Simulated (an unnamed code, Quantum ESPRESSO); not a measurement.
# Angle-resolved view of bilayer H-MoS2, part 2 of 5

Aim: the bands that angle-resolved photoemission would see on bilayer H-MoS2, and the vacuum level.

What experiments report for this system:
- Band energy, splitting of the two upper valence bands at Gamma (interlayer coupling of S pz): 720 meV (static ARPES, 80 eV photons; epitaxial bilayer on Ag(111); 70 K; Bilayer supported on metallic Ag(111), not freestanding). “Momentum-resolved linear dichroism in bilayer MoS2”, 2019, arxiv:1910.01848.
- Band energy, lower valence subband at Gamma, binding energy against Fermi level (approximate): 1.9 eV (ARPES; MBE-grown, nominal 1.4 ML, bilayer growth on graphene/Ir(111); 20 K; Mixed-thickness sample (1.4 ML total coverage); relative to the substrate-dependent Fermi level). “Narrow photoluminescence peak of epitaxial MoS2 on graphene/Ir(111)”, 2018, arxiv:1809.01886.
- Band energy, shift of valence band maximum towards Fermi level from monolayer to bilayer: 0.15 eV (spatially resolved valence-band photoemission (XPEEM); APCVD-grown islands on graphite; 20 K; Difference between two island locations on HOPG, from angle-integrated spectra relative to Fermi level; measurement temperature not shown in the passage). “Inter-Layer Coupling Induced Valence Band Edge Shift in Mono- to Few-Layer MoS2”, 2017, pmc:5233980.

The unnamed code and Quantum ESPRESSO 7.5; DFT, PBE, plane-wave PAW, default files, scalar-relativistic (the session's first sound run).

So far, gap on the k-mesh (eV): step 2 (the crystal that the slab is cut from) 0.953.

## 4. Bands by layer

This is the main run. States are solved along the surface zone's path and weighed by where they lie along the normal, since photoemission sees the top layers.

The input, input.yaml:

```yaml
crystal:
  lattice:
    - [3.16, 0.0, 0.0]
    - [-1.58, 2.736640276, 0.0]
    - [0.0, 0.0, 24.23115]
  atoms:
    - { symbol: S, position: [0.6666666667, 0.3333333333, 0.6882598039] }
    - { symbol: Mo, position: [0.3333333333, 0.6666666667, 0.6236715211] }
    - { symbol: S, position: [0.6666666667, 0.3333333333, 0.5592435503] }
    - { symbol: S, position: [0.0, 0.0, 0.4407042707] }
    - { symbol: Mo, position: [0.6666666667, 0.3333333333, 0.37619758] }
    - { symbol: S, position: [0.0, 0.0, 0.311669469] }
kpoints:
  mp_grid: { grid: [12, 12, 1] }
scf:
  occupations: { method: fermi_dirac, width: 0.02 }
  n_extra_bands: 8
hamiltonian:
  xc: pbe
  pseudopotentials: { kind: paw }
output:
  forces: true
  write_potential: true
  volumetric_format: []
  efg: { contact_densities: true }
  dos:
    projected: true
    de: 0.05
    e_range: [-30, 12]
    method: { smearing: { sigma: 0.12, scheme: gaussian } }
  eigenstates:
    kpoints:
      - [0.33333333, 0.33333333, 0.0]
      - [0.31666667, 0.31666667, 0.0]
      - [0.3, 0.3, 0.0]
      - [0.28333333, 0.28333333, 0.0]
      - [0.26666667, 0.26666667, 0.0]
      - [0.25, 0.25, 0.0]
      # [... 40 more points ...]
      - [0.36666667, 0.26666667, 0.0]
      - [0.35, 0.3, 0.0]
    e_range: [-8.0, 6.0]
    unfold:
      supercell_matrix: [[1, 0, 0], [0, 1, 0], [0, 0, 1]]
      layers:
        axis: 3
        edges: [0.146593, 0.408579, 0.408679, 0.591357, 0.591457, 0.853336]
```

Run with:

```bash
$ dft run input.yaml --threads 8 --pin off --max-ram 14336MiB --backend cpu --events-out ev --progress --plain --runs-dir out
```

Numbers of over 12 decimals in the logs are rounded to 6 here.

Log:

```text
[...]
Crystal: 6 atoms, lattice volume = 209.546 Å³
Basis set: ecut = 420 eV, 4053 PW (Γ), exchange–correlation on 48×48×324 points (8 copies of the dense FFT grid, shifted against one another)
Bands: 34, of which v1, the nominal top of the filled ones, is band 26 counted from 1 (25 counted from 0)
Symmetry: 6 space group operations
[...]
k-points: 19 of 144 (time reversal used)
[...]
SCF iter   1: F=—  HF=-13525.535939 eV  |F-HF|=—  |Δ(HF+E_count)|=         —  Δρ=4.22e-3  dr2=8.02e-2  ethr=1.77e-3  ⟨swp⟩=12.1  Hψ=3814  notcnv=0
[...]
SCF iter  10: F=-13525.544965 eV  HF=-13525.544965 eV  |F-HF|=9.96e-8  |Δ(HF+E_count)|=   1.30e-8  Δρ=4.83e-6  dr2=4.08e-8  ethr=1.92e-10  ⟨swp⟩=15.7  Hψ=5722  notcnv=0
SCF 1 converged in 10 iterations: F = -13525.544965 eV  dr2 = 4.08e-8
[...]
SCF converged after 10 iterations
Free energy (F): -13525.544965 eV
[...]
Internal energy: -13525.544965 eV  (E = F + TS)
E sigma→0 (E₀):  -13525.544965 eV
Fermi energy:    3.465284 eV
[...]
--- Forces (eV/Å), atoms counted from 1 ---
  atom   1  S      0.00000000    -0.00000000     0.12650466
  atom   2  Mo     0.00000000    -0.00000000     0.08085571
  atom   3  S      0.00000000    -0.00000000     0.02088533
  atom   4  S      0.00000000    -0.00000000    -0.03235207
  atom   5  Mo    -0.00000000    -0.00000000    -0.06132576
  atom   6  S     -0.00000000    -0.00000000    -0.13458215
  max |Σ_I F_I| component: 1.43e-5 eV/Å
[...]
atom   1  S  V_zz =    -5.622797   η = 0.0000   by run symmetry: allowed
            electrostatic potential = -1628.182025 V   contact ρ = 19771.200204 e/Å³
  atom   2  Mo V_zz =    -7.448595   η = 0.0000   by run symmetry: allowed
            electrostatic potential = -6342.629535 V   contact ρ = 595254.799037 e/Å³
  atom   3  S  V_zz =    -5.183577   η = 0.0000   by run symmetry: allowed
            electrostatic potential = -1628.171960 V   contact ρ = 19771.416044 e/Å³
  atom   4  S  V_zz =    -4.957677   η = 0.0000   by run symmetry: allowed
            electrostatic potential = -1628.096852 V   contact ρ = 19771.605165 e/Å³
  atom   5  Mo V_zz =    -7.375608   η = 0.0000   by run symmetry: allowed
            electrostatic potential = -6342.557424 V   contact ρ = 595254.876294 e/Å³
  atom   6  S  V_zz =    -5.639083   η = 0.0000   by run symmetry: allowed
            electrostatic potential = -1628.105700 V   contact ρ = 19771.203218 e/Å³
--- Band table (eV; the first three rows and the last of 19) ---
  k-point 0: bands = [... 22 lower, 0.8876, 1.0996, 2.0898, 2.9097, 5.0831, 5.0831, 5.1783, 5.1783, ... 4 higher]
  k-point 1: bands = [... 22 lower, 0.9924, 1.4282, 2.0711, 2.7471, 4.9787, 5.0450, 5.0992, 5.1637, ... 4 higher]
  k-point 2: bands = [... 22 lower, 1.0186, 1.4854, 1.9178, 2.2491, 4.5614, 4.8020, 4.9040, 4.9434, ... 4 higher]
  k-point 18: bands = [... 22 lower, 0.0752, 0.2423, 2.2845, 2.3681, 4.0396, 4.1087, 5.3011, 5.3090, ... 4 higher]
```

Run time: 5.7 s. Hardware: 8 threads of AMD EPYC 7B13 (Zen 3), shared host; peak memory 0.89 GiB; 40 s of CPU time.

Numbers from this step:

```
free energy : -13525.5450 eV
```

A(k,E), total over k along the path and E. Zero: valence-band maximum.

Ten even steps from '0' (0.1 eV⁻¹) to '9' (8.6 eV⁻¹), each cell a mean:
```
212454445799899864222333331112
002233455421112355555433333100
232122221000000011211100001232
100000000000000000000000000001
000000000000000000000000000000
000000000011111000000000000000
210000000110001110000000000122
123210013221112221000011223221
000233443221112223322455310000
000124322223432222355432310000
001321111135664223543222242100
232112334542223464112222234332
210131014557775433311000002212
333421242353234421133221112443
245433434310000243211122222343
344334542000000014433221122233
321123210000000001233222222223
321231111000000001112322211023
135532211110001111221122234431
332111011111111111112211123333
000000000011111100000123210000
000000000000000000000000000000
```
Columns: k along the path (Å⁻¹) from 0 to 3.14; rows upwards: E (eV) from -7.14 to 2.32.

A(k,E), top over k along the path and E. Zero: valence-band maximum.

Ten even steps from '0' (0.04 eV⁻¹) to '9' (2.81 eV⁻¹), each cell a mean:
```
212565556898889975333455532112
013334566421112355666655544210
442122321000000011211100001344
100000000000000000000000000001
000000000000000000000000000000
000000000011111000000000000000
421000000111001110000000000134
124310123222222232000011234321
000244553221112223433555310000
000123321224543222455422310000
002211111246665323543222242100
331013335642224574111111223233
110131024568986523321000002111
444421243453235431123322222444
245444444310000253211122222332
333334542000000014543322222233
310023210000000001233222222123
321231221000000011112332211123
135432211211011221221111234531
321110011111211111112211123223
000000000011111000000122210000
000000000000000000000000000000
```
Columns: k along the path (Å⁻¹) from 0 to 3.14; rows upwards: E (eV) from -7.14 to 2.32.

A(k,E), middle over k along the path and E. Zero: valence-band maximum.

Ten even steps from '0' (0.03 eV⁻¹) to '9' (2.73 eV⁻¹), each cell a mean:
```
111122234799999853111111110011
001111234421112343332110011000
111111221000000011110000000011
000000000000000000000000000000
000000000000000000000000000000
000000000012221000000000000000
100000001210001210000000000001
001100013211111121000011121100
000122442211011123222344210000
000124432223332222345433310000
002331111135554223553222342100
333113333432113453122222345433
211132114445554323311000013212
444532242332123321133222122544
346433333200000233211122233443
354445541000000014442211112233
421124200000000000243222222234
531231110000000000113432211125
246532211100000111121123334542
443211111100100111123321235444
000000000011111100000134321000
000000000000000000000000000000
```
Columns: k along the path (Å⁻¹) from 0 to 3.14; rows upwards: E (eV) from -7.14 to 2.32.

Peaks of A(k,E) at the labelled points: for each region the eleven nearest the zero at most, each over 6 % of that point's highest, and the highest may be left out; weight and spread sum the levels within three half widths or 0.3 eV, so near peaks share levels. Peaks of the spectral function, the first 40 of 68 rows:

```csv
point,weight on,E (eV),A (1/eV),weight near the peak,rms spread of levels (eV)
K,total,-6.08,4.327,2,0.03
K,total,-5.26,4.383,2,0.052
K,total,-4.74,4.983,2,0.009
K,total,-4.16,4.747,2,0.026
K,total,-3.5,4.567,2,0.031
K,total,-2.78,3.539,2,0.084
K,total,-0.58,4.043,2,0.042
K,total,1.16,4.168,2,0.035
K,top,-6.04,1.372,0.614,0.003
K,top,-5.2,1.322,0.528,0.017
K,top,-4.74,1.57,0.627,0.005
K,top,-4.2,1.494,0.613,0.016
K,top,-3.48,1.694,0.759,0.028
K,top,-2.66,1.316,0.586,0.028
K,top,-0.54,1.894,0.875,0.002
K,top,1.2,1.913,0.875,0.001
K,middle,-6.08,1.645,0.756,0.03
K,middle,-5.26,1.977,0.933,0.052
K,middle,-4.74,1.804,0.716,0.009
K,middle,-4.18,1.479,0.601,0.026
K,middle,-3.5,1.826,0.818,0.031
K,middle,-2.72,1.288,0.727,0.083
K,middle,-0.58,0.506,0.243,0.042
K,middle,1.16,0.528,0.246,0.035
Γ,total,-6.62,2.269,1,0
Γ,total,-5.98,2.283,1,0
Γ,total,-3.16,9.113,5,0.081
Γ,total,-2.04,8.818,5,0.105
Γ,total,-0.82,2.445,1,0
Γ,total,0,2.345,1,0
Γ,total,2.28,10.21,8,0.142
Γ,top,-6.62,0.69,0.296,0
Γ,top,-5.98,0.982,0.439,0
Γ,top,-3.14,3.813,1.896,0.053
Γ,top,-2.02,3.405,1.82,0.087
Γ,top,-0.82,0.921,0.38,0
Γ,top,0,0.686,0.285,0
Γ,middle,-6.62,0.735,0.332,0
Γ,middle,-5.98,0.46,0.193,0
Γ,middle,-3.14,1.949,1.172,0.093
```

The DOS has structure finer than the step of the table below, so its rows give means over 0.5 eV, whole bins alone (the curve runs from -16.6 to 2.08 eV). Peaks (eV: height): total -12.72: 9.65, -4.42: 7.77, -3.72: 8.89, 1.98: 9.12; S 3p -5.92: 4.29, -4.42: 4.65, -3.72: 5.44, -2.32: 4.94; Mo 4d -5.92: 2.40, -3.72: 3.10, -1.32: 3.78, 1.78: 5.80; S 3s -12.72: 7.79; Mo 5p* -4.42: 0.155, -2.22: 0.150, -1.32: 0.148, 1.98: 0.286.

* holds the states left over by the projection beside any projected weight of its own. DOS against E, zero at the valence-band maximum; means over each step; values in states/eV/cell:

```csv
E (eV),total,S 3p,Mo 4d,S 3s,Mo 5p*,Mo 5s
-15.5,0,0,0,0,0,1.2e-6
-15.0,0.142,0.00190,5.3e-4,0.0791,2.2e-4,0.0601
-14.5,0.915,0.0245,0.00797,0.535,0.00407,0.342
-14.0,1.20,0.0492,0.0281,0.774,0.0108,0.332
-13.5,2.51,0.0997,0.128,1.98,0.0311,0.274
-13.0,6.54,0.193,0.742,5.33,0.0684,0.198
-12.5,4.69,0.0729,0.775,3.77,0.0290,0.0308
-12.0,0.00905,7.5e-5,0.00169,0.00724,2.8e-5,7.5e-6
-11.5,0,0,0,0,0,0
-11.0,0,0,0,0,0,0
-10.5,0,0,0,0,0,0
-10.0,0,0,0,0,0,0
-9.5,0,0,0,0,0,0
-9.0,0,0,0,0,0,0
-8.5,0,0,0,0,0,0
-8.0,0,0,0,0,0,0
-7.5,0,0,0,0,0,0
-7.0,0.00672,0.00417,0.00181,3.2e-4,8.5e-5,3.4e-4
-6.5,1.32,0.865,0.312,0.0443,0.0199,0.0777
-6.0,5.15,3.17,1.63,0.0927,0.0793,0.177
-5.5,4.78,3.00,1.49,0.114,0.0775,0.0962
-5.0,2.32,1.53,0.643,0.0848,0.0380,0.0238
-4.5,6.41,3.87,1.73,0.459,0.128,0.222
-4.0,5.37,3.27,1.71,0.211,0.0885,0.0899
-3.5,5.32,3.21,1.92,0.0923,0.0886,0.0179
-3.0,3.81,2.20,1.46,0.0480,0.0837,0.0189
-2.5,6.31,4.18,1.83,0.171,0.116,0.0151
-2.0,5.07,3.89,0.936,0.111,0.119,0.0170
-1.5,5.07,2.63,2.20,0.0785,0.112,0.0479
-1.0,4.08,1.32,2.59,0.0509,0.0913,0.0315
-0.5,0.810,0.246,0.530,0.0192,0.0115,0.00373
0.0,0.160,0.0700,0.0796,0.00750,0.00258,5.8e-4
0.5,3.2e-4,1.4e-4,1.6e-4,1.3e-5,5.7e-6,1.4e-6
1.0,0.548,0.174,0.336,0.00953,0.0199,0.00879
1.5,5.52,1.63,3.60,0.0623,0.159,0.0583
```

This run's widths, added to any smearing of the DOS itself: Gaussian 0.3 eV, Lorentzian 0.1 eV plus 0.03 an eV of depth. Table of intensity by binding energy, zero at the valence-band maximum; values in % of the maximum within 13 eV:

```csv
binding energy (eV),21.2 eV,100 eV,900 eV,1486.7 eV,5950 eV
-1.0,1.01,0.861,0.802,0.598,0.230
-0.5,1.60,1.23,1.24,0.915,0.328
0.0,5.49,3.09,4.18,3.08,1.02
0.5,22.3,9.24,16.3,11.9,3.47
1.0,81.7,36.4,59.6,43.5,12.2
1.5,80.8,63.9,59.2,43.0,12.8
2.0,69.7,88.9,49.3,34.7,10.9
2.5,85.9,85.6,62.9,45.2,14.4
3.0,64.4,53.1,46.7,33.6,9.92
3.5,83.9,76.7,60.2,43.1,12.9
4.0,78.8,79.3,59.9,43.9,15.9
4.5,76.3,81.9,61.3,46.0,19.9
5.0,42.7,45.9,32.3,23.5,8.63
5.5,67.2,67.4,49.0,35.3,11.8
6.0,63.4,57.7,47.1,34.2,11.7
6.5,20.8,20.8,16.2,11.9,4.71
7.0,4.64,4.83,3.84,2.90,1.28
7.5,2.14,2.47,2.00,1.56,0.818
8.0,1.33,1.77,1.47,1.20,0.744
8.5,0.935,1.50,1.29,1.10,0.783
9.0,0.701,1.44,1.28,1.14,0.901
9.5,0.550,1.53,1.40,1.29,1.11
10.0,0.445,1.80,1.70,1.61,1.47
10.5,0.369,2.38,2.28,2.20,2.09
11.0,0.311,3.58,3.48,3.41,3.31
11.5,-,6.61,6.45,6.38,6.26
12.0,-,18.5,17.9,17.7,17.3
12.5,-,75.6,74.3,73.6,72.1
13.0,-,89.2,90.3,91.0,92.5
13.5,-,47.5,47.2,48.2,50.9
14.0,-,24.1,23.7,24.4,26.8
14.5,-,14.2,14.0,14.6,16.6
15.0,-,6.04,6.11,6.34,7.14
15.5,-,2.78,2.77,2.82,3.05
16.0,-,1.72,1.70,1.72,1.81
16.5,-,1.21,1.19,1.19,1.23
```

Maxima picked by a test of local sharpness, so broad peaks and shoulders can be missing; peaks within 0.45 eV of a curve's cut are left out. Valence peaks, by row:

```csv
photon energy (eV),binding energy (eV),height (% of the maximum within 13 eV),main shell,its share (%)
21.2,5.694,72.79,Mo 4d,56.16
21.2,4.394,80.31,Mo 4d,53.33
21.2,3.694,98.99,Mo 4d,57.62
21.2,2.394,87.7,Mo 4d,50.34
21.2,1.294,100,Mo 4d,74.64
100,12.79,98.97,S 3s,96.27
100,5.594,69.83,S 3p,93.99
100,4.394,87.43,S 3p,87.2
100,3.694,93.1,S 3p,93.73
100,2.244,100,S 3p,94.87
900,12.79,100,S 3s,85.53
900,5.744,53.36,Mo 4d,56.87
900,4.394,64.49,Mo 4d,49.14
900,3.694,71.86,Mo 4d,58.46
900,2.394,63.88,Mo 4d,51.01
900,1.294,73.33,Mo 4d,75.62
1487,12.79,100,S 3s,89.07
1487,5.744,38.56,Mo 4d,58.44
1487,4.394,48.32,Mo 4d,48.66
1487,3.744,51.7,Mo 4d,59.89
1487,2.444,45.71,Mo 4d,54.12
1487,1.294,53.51,Mo 4d,77.04
5950,12.79,100,S 3s,96.09
5950,5.744,12.88,Mo 4d,43.8
5950,4.394,20.98,S 3s,44.52
5950,3.794,16.4,Mo 4d,46.06
5950,2.394,14.65,Mo 4d,41.14
5950,1.294,15.49,Mo 4d,66.79
```

The planar mean, electrostatic potential oscillates, so the rows of the table below give means over windows of 1.94 Å about each position, cut where the curve ends. Its maxima inside the range that stand out by 2 % of the span (Å: eV): 8.2: -6.83, 10.0: -6.86, 12.1: 4.23, 14.2: -6.82, 16.0: -6.73. Its minima: 7.6: -8.50, 9.1: -19.2, 10.5: -8.52, 13.8: -8.46, 15.1: -19.2, 16.6: -8.42.

From the valence-band maximum. The planar mean, electrostatic potential by z; means over each step:

```csv
z (Å),"planar mean, electrostatic potential (eV)"
0.97,5.35
2.91,5.34
4.85,5.29
6.79,-1.02
8.73,-12.7
10.67,-5.95
12.61,-0.156
14.55,-12.3
16.49,-7.14
18.43,4.63
20.37,5.37
22.31,5.36
```

The intensity has structure finer than the step of the table below, so its rows give means over 1 eV, whole bins alone (the curve runs from -16.6 to 1.38 eV). Peaks (eV: height): S K-beta -3.8: 92.2, -2.3: 99.9; S K-beta, E along x -5.6: 80.4, -3.7: 97.7; S K-beta, E along y -5.6: 80.4, -3.7: 97.7; S K-beta, E along z -4.4: 111, -2.2: 124; S L2,3 -12.8: 99.9.

Shapes are the site's partial DOS without matrix elements, which overweights lines from ligand s bands. The intensity by emission energy less the core level's binding energy, zero at the valence-band maximum; means over each step; values in % of the unpolarised maximum:

```csv
emission energy less the core level's binding energy (eV),S K-beta,"S K-beta, E along x","S K-beta, E along y","S K-beta, E along z","S L2,3",Mo L-beta2
-16,0.548,0.525,0.525,0.595,1.56,3.48
-15,0.956,0.880,0.880,1.11,6.69,5.76
-14,2.08,1.95,1.95,2.34,26.0,11.2
-13,3.24,2.97,2.97,3.78,80.7,18.7
-12,1.85,1.68,1.68,2.18,23.0,15.2
-11,1.46,1.44,1.44,1.51,3.05,9.39
-10,1.85,1.86,1.86,1.82,1.24,8.32
-9,2.80,2.87,2.87,2.67,0.696,10.2
-8,5.27,5.48,5.48,4.85,0.478,15.9
-7,17.2,18.2,18.2,15.1,0.616,31.7
-6,60.2,66.4,66.4,47.8,2.25,60.5
-5,71.1,70.0,70.0,73.1,4.17,79.5
-4,89.3,87.5,87.5,93.0,5.95,95.7
-3,83.2,85.3,85.3,79.2,2.16,99.0
-2,89.7,77.3,77.3,115,2.85,96.2
-1,44.0,35.5,35.5,60.9,1.38,84.9
0,10.8,8.64,8.64,15.2,0.296,43.1
```

Recipe: projected DOS times atomic cross section and asymmetry factor (linear light, 30° from the polarisation), occupied states only, Fermi edge at 300 K, a Lorentzian width of 0.1 eV growing by 0.03 eV per eV of binding energy, and a resolution of 0.3 eV. Each atom is damped by exp[−depth/(λ cos θ)], θ = 60° from the normal, λ from the universal curve. Curves are cut 10 eV under the photon energy, above any shell that the free atom's threshold puts out of reach, or at the lower edge of the window: 11.2 eV at 21.2 eV, 16.6 eV at 100 eV, 16.6 eV at 900 eV, 16.6 eV at 1486.7 eV and 16.6 eV at 5950 eV. A star in tables and legends marks shells that hold the states left over by the projection (1.1 % of the filled ones), a stand-in for orbitals that the files don't project on. Matrix elements of the solid and inelastic losses aren't modelled, nor non-dipole terms, which matter above 3 keV.

How the area divides among the shells (%):

```csv
shell,21.2 eV,100 eV,900 eV,1486.7 eV,5950 eV
S 3s,0.0,30.0,31.4,40.1,71.3
S 3p,41.4,68.0,24.3,19.0,7.5
Mo 5s,0.0,0.5,0.8,1.3,4.5
Mo 4d,58.4,1.5,43.2,39.3,16.2
```

Cross sections used, in Mb an electron:

```csv
shell,21.2 eV,100 eV,900 eV,1486.7 eV,5950 eV
S 3s,-,0.12,0.0028,9.8e-4,3.4e-5
S 3p,1.1,0.13,0.0011,2.5e-4,2.5e-6
Mo 5s,0.022,0.014,5.2e-4,2.2e-4,1.5e-5
Mo 4d,5.0,0.021,0.0033,8.4e-4,8.0e-6
```

Regions along c: top from 14.3 to 20.7 Å, middle from 9.9 to 14.3 Å.

States with weight above 0.08 nearest the zero at K of the zone, within the window kept, -6.6 to 2.4 eV (levels that the program groups as degenerate share a row):

```csv
E (eV),"weight, total","weight, top","weight, middle"
-4.20,1.00,0.55,0.31
-4.15,1.00,0.06,0.29
-3.53,1.00,0.22,0.36
-3.47,1.00,0.54,0.46
-2.83,1.00,0.02,0.34
-2.67,1.00,0.57,0.39
-0.62,1.00,0.00,0.12
-0.54,1.00,0.87,0.12
1.13,1.00,0.00,0.12
1.20,1.00,0.88,0.12
```

States with weight above 0.08 nearest the zero at Γ of the zone, within the window kept, -6.6 to 2.4 eV (levels that the program groups as degenerate share a row):

```csv
E (eV),"weight, total","weight, top","weight, middle"
-3.22,2.00,0.01,0.37
-3.15,2.00,1.61,0.37
-3.00,1.00,0.27,0.43
-2.10,2.00,0.03,0.56
-2.02,2.00,1.41,0.56
-1.81,1.00,0.38,0.25
-0.82,1.00,0.38,0.20
0.00,1.00,0.28,0.48
2.17,2.00,0.23,0.83
2.27,2.00,0.91,0.56
```

States with weight above 0.08 nearest the zero at M of the zone, within the window kept, -6.6 to 2.4 eV (levels that the program groups as degenerate share a row):

```csv
E (eV),"weight, total","weight, top","weight, middle"
-2.69,1.00,0.21,0.40
-2.32,1.00,0.40,0.36
-1.60,1.00,0.16,0.41
-1.45,1.00,0.43,0.41
-1.29,1.00,0.16,0.20
-1.17,1.00,0.60,0.27
1.70,1.00,0.04,0.06
1.78,1.00,0.90,0.06
2.18,1.00,0.10,0.14
2.31,1.00,0.77,0.13
```

The largest force component on a free atom is 0.135 eV/Å. The relaxation held a dispersion term that this run leaves out, so the two needn't agree; the term doesn't enter the levels.

[end of part 2 of 5]

[Logs are printed without paths, hosts, clocks, repeated set-up lines and the standing remarks that a program may print on its own settings, such as how far it seeks lower states.]

[Hosts, paths, dates, database ids (printed as entryN), source tags and the programs' standing remarks are cut or masked in the printed files.]

[Maps of the electrostatic potential energy from the unnamed code leave out the sawtooth potential of an applied field or a dipole correction, so their vacuum need not be flat; work functions include it.]
